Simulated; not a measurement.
Rows from a G0W0 calculation on ZnGeP2 (I-42d) (G0W0 on PBE, plane waves, PAW; 4×4×4 mesh, 443 empty bands, screening to 114 eV, hard PAW files), in eV. Spin-orbit coupling is left out.

The database entry behind the starting cell differs from later determinations by our own check (c about 0.5 % long), so it need not match the best structure at ambient conditions.

| row | Σx | Σc | Vxc | Z |
| --- | --- | --- | --- | --- |
| A | -18.13 | 1.36 | -16.31 | 0.76 |
| B | -9.36 | -3.61 | -13.08 | 0.77 |
| C | -7.76 | -3.64 | -11.36 | 0.78 |
| D | -18.14 | 1.38 | -16.30 | 0.76 |
| E | -17.20 | 2.04 | -14.62 | 0.74 |
| F | -11.24 | -3.94 | -15.51 | 0.77 |

**Question.** Which rows are filled states and which are empty ones, and how can one tell?

Filled: A, D and E. Empty: B, C and F. The sign of Σc tells: for a filled state bare exchange, which holds its interaction with itself, lies below Vxc (Σx − Vxc is -1.8 eV or lower here) and screening gives part back as a positive Σc. For an empty state Σx lies above Vxc (+3.6 eV or more) and the Coulomb hole leaves Σc negative.

The run (G0W0, PBE, ZnGeP2, 8 atoms, k-mesh 4×4×4, cutoff 820 eV, 443 empty bands, screening cutoff 114 eV, contour deformation) took 84 s on 1 × NVIDIA H100 80GB HBM3 (shared by up to 6 runs) with 3 threads of AMD EPYC 7R13 (Zen 3), shared host.

[Runs of the session that timed out or met a known fault of the program may be left out.]

[Cells called generated may have been cut or substituted from an entry of the Crystallography Open Database or the Materials Project.]

[Hosts, paths, dates, database ids (printed as entryN), source tags and the programs' standing remarks are cut or masked in the printed files.]
